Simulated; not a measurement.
## Quasiparticle gap of CdS (Hawleyite)

Wanted: the fundamental gap of CdS (Hawleyite) with a many-body correction, and what it costs.

Program: an electronic-structure code. Level of theory: HSE06, then G0W0 on it, plane waves, PAW. Results are calculated unless marked as measured.

**The experiments to reproduce.**

- Gap 2.42 eV: optical gap from inflexion point of photoacoustic spectrum, as-grown film; photoacoustic spectroscopy; film (as-grown chemical bath deposited film, about 0.25 um thick, deposited at 80 C) (“Study of the band--gap shift in CdS films: Influence of thermal annealing in different atmospheres”, 1995, arxiv:cond-mat/9501125).

This is a report of a sequence of runs, with most program output left out.

In doubt: masses and optical values from hybrid runs of this build are listed as unsure (step 3), which bears on the screening that GW takes from such a start.

## (1) The structure

Symmetry: F-43m, No. 216, cubic system. The conventional cell has a = 5.833 Å, b = 5.833 Å, c = 5.833 Å, α = 90.00°, β = 90.00°, γ = 90.00°. Cd has 4 S at 2.53 Å nearest. Nearest to S lie 4 Cd at 2.53 Å. Farther neighbours and most contacts between anions are not listed.

The cell and positions come from the Crystallography Open Database and are kept as given unless a step says otherwise.

## (2) HSE06 levels on the mesh and at the corners of the zone

The screened hybrid is the usual rung above semilocal functionals: a quarter of exact exchange, cut off beyond a few ångström.

This step: DFT, HSE06, plane waves, PAW; PAW set soft_1.

Input file input.yaml:

```yaml
crystal:
  lattice:
    - [0.0, 2.9165, 2.9165]
    - [2.9165, 0.0, 2.9165]
    - [2.9165, 2.9165, 0.0]
  atoms:
    - { symbol: Cd, position: [0.0, 0.0, 0.0] }
    - { symbol: S, position: [0.25, 0.25, 0.25] }
kpoints:
  mp_grid: { grid: [4, 4, 4] }
  band_path:
    path:
      - [0.0, 0.0, 0.0]
      - [-0.5, -0.5, 0.0]
      - [-0.375, -0.375, 0.25]
      - [-0.375, 0.0, 0.375]
      - [0.0, 0.0, 0.5]
      - [-0.5, -0.25, 0.25]
    npoints: 1
hamiltonian:
  xc: hse06
  pseudopotentials: { kind: paw, paw: { folder: soft_1 } }
scf:
  occupations: { method: fixed }
  n_extra_bands: 4
output:
  eigenvalues: true
```

On the command line:

```
> dft run input.yaml --threads 3 --pin off --max-ram 92160MiB --backend cuda --events-out ev --progress --plain --runs-dir out --devices 1 --max-vram 13GiB
```

Elapsed: 15 s, on 1 × NVIDIA H100 80GB HBM3 (shared by 6 runs) with 3 threads of AMD EPYC 7R13 (Zen 3), shared host; peak memory 1 GiB.

This step gave:

```
gap                     : 2.175 eV
valence top at          : Γ
conduction bottom at    : Γ
least direct gap        : 2.175 eV
exact-exchange fraction : 0.25
```

The gap is direct, at Γ.

## (3) G0W0 on the 4×4×4 mesh

Now the one-shot GW correction: screening in the RPA, then the self-energy of the levels asked for. This step takes PAW set soft_1 files.

This step: G0W0 on HSE06, plane waves, PAW; PAW set soft_1.

input.yaml, the sections that differ from step 2:

```yaml
kpoints:
  mp_grid: { grid: [4, 4, 4] }
scf:
  occupations: { method: fixed }
gw:
  n_empty_bands: 148
  ecut_chi: 120
  qp_bands: [v2, c2]
  qp_kpoints: band_edges
  screening: { model: contour_deformation }
# crystal, hamiltonian: as in step 2
# output: removed
```

Run time: 21 s. Hardware: 1 × NVIDIA H100 80GB HBM3 (shared by 6 runs) with 3 threads; peak memory 1.2 GiB.

This step gave:

| Property | Result |
| --- | --- |
| bands summed | 161 |
| RPA ε∞ on this mesh (eigenvalues) | 5.457, 5.457, 5.457 |
| plane waves in the screening matrix | 169 |
| q-points in the mesh | 64 |
| G0W0 gap on the mesh | 2.460 eV |
| k of the valence top | 0, 0, 0 |
| k of the conduction bottom | 0, 0, 0 |
| starting gap on the mesh | 2.175 eV |
| Z at the valence top | 0.7799 |
| Z at the conduction bottom | 0.8144 |
| least direct G0W0 gap on the computed points | 2.460 eV |

The gap on the mesh goes from 2.18 eV to 2.46 eV, a correction of +0.28 eV. Between the two edge states, bare exchange in place of the xc potential would open the gap by 6.05 eV, and correlation takes back 5.76 eV.

Limits: finite bands, cutoff and mesh; no spin-orbit coupling; coarse k mesh. v1 is the top filled band, c1 the lowest empty one. Levels before and after the correction, in eV, zero at the valence-band top of each column:

|  | conduction bottom | valence top |
| --- | --- | --- |
| HSE06 | 2.18 | 0.00 |
| G0W0 | 2.46 | 0.00 |

|  | level | occupation | energy (eV) |
| --- | --- | --- | --- |
| HSE06 | Γ v2-v1 | 2 | 0.000 |
| HSE06 | Γ c1 | 0 | 2.175 |
| HSE06 | Γ c2 | 0 | 7.703 |
| G0W0 | Γ v2-v1 | 2 | 0.000 |
| G0W0 | Γ c1 | 0 | 2.460 |
| G0W0 | Γ c2 | 0 | 8.126 |

The parts of the quasiparticle energy at the two band edges (eV; QP = start + Σx + Σc − Vxc):

| run | edge | start | Σx | Σc | Vxc | Z | QP |
| --- | --- | --- | --- | --- | --- | --- | --- |
| G0W0 | valence top | 6.28 | -20.81 | 2.05 | -18.51 | 0.78 | 6.02 |
| G0W0 | conduction bottom | 8.45 | -7.94 | -3.71 | -11.68 | 0.81 | 8.48 |

For a hybrid start, Vxc holds its share of exact exchange.

## (4) Summary of results

```yaml
hse06_gap: 2.18 eV, direct
g0w0_gap_on_the_mesh: 2.46 eV, from k = Γ to k = Γ
gw_settings: 4×4×4 mesh, 148 empty bands, screening to 120 eV, PAW set soft_1 files
known_limits: not at the basis limit; no spin-orbit coupling; coarse k mesh
```

What this shows: G0W0 changes the gap by +0.28 eV, from 2.18 eV to 2.46 eV on the mesh: the valence edge shifts by −0.25 eV and the conduction edge by +0.03 eV on the run's own scale. Z is 0.78 and 0.81 at the edges, as usual for well-defined quasiparticles. Bands and cutoff are finite, so the gap is not at the basis limit. The miss can reach some tenths of an eV and take either sign; the mesh is an error of its own. Against experiment, by G0W0@HSE06: the gap of 2.46 eV lies +0.04 eV from the measured 2.42 eV (optical, 1995). An exciton line or allowed optical edge lies below the quasiparticle gap by the binding energy; a forbidden edge can push the onset above it. The calculation has static nuclei and no excitons; a measured gap holds zero-point and thermal motion, which mostly lowers it. The 4×4×4 mesh is coarse for this cell (its supercell is 16 Å along the shortest edge). The RPA ε∞ on it, from the HSE06 start, is 5.46; such meshes misread the long-range screening, most where the gap is narrow. The many-body steps are scalar-relativistic: spin-orbit coupling is not in them.

[Paths, hosts, dates, memory and timing lines, banners, echoed tables and standing remarks are left out of the program output.]

[Logs are printed without paths, hosts, clocks, repeated set-up lines and the standing remarks that a program may print on its own settings, such as how far it seeks lower states.]

[Runs of the session that timed out or met a known fault of the program may be left out.]

[Cells called generated may have been cut or substituted from an entry of the Crystallography Open Database or the Materials Project.]

[Hosts, paths, dates, database ids (printed as entryN), source tags and the programs' standing remarks are cut or masked in the printed files.]
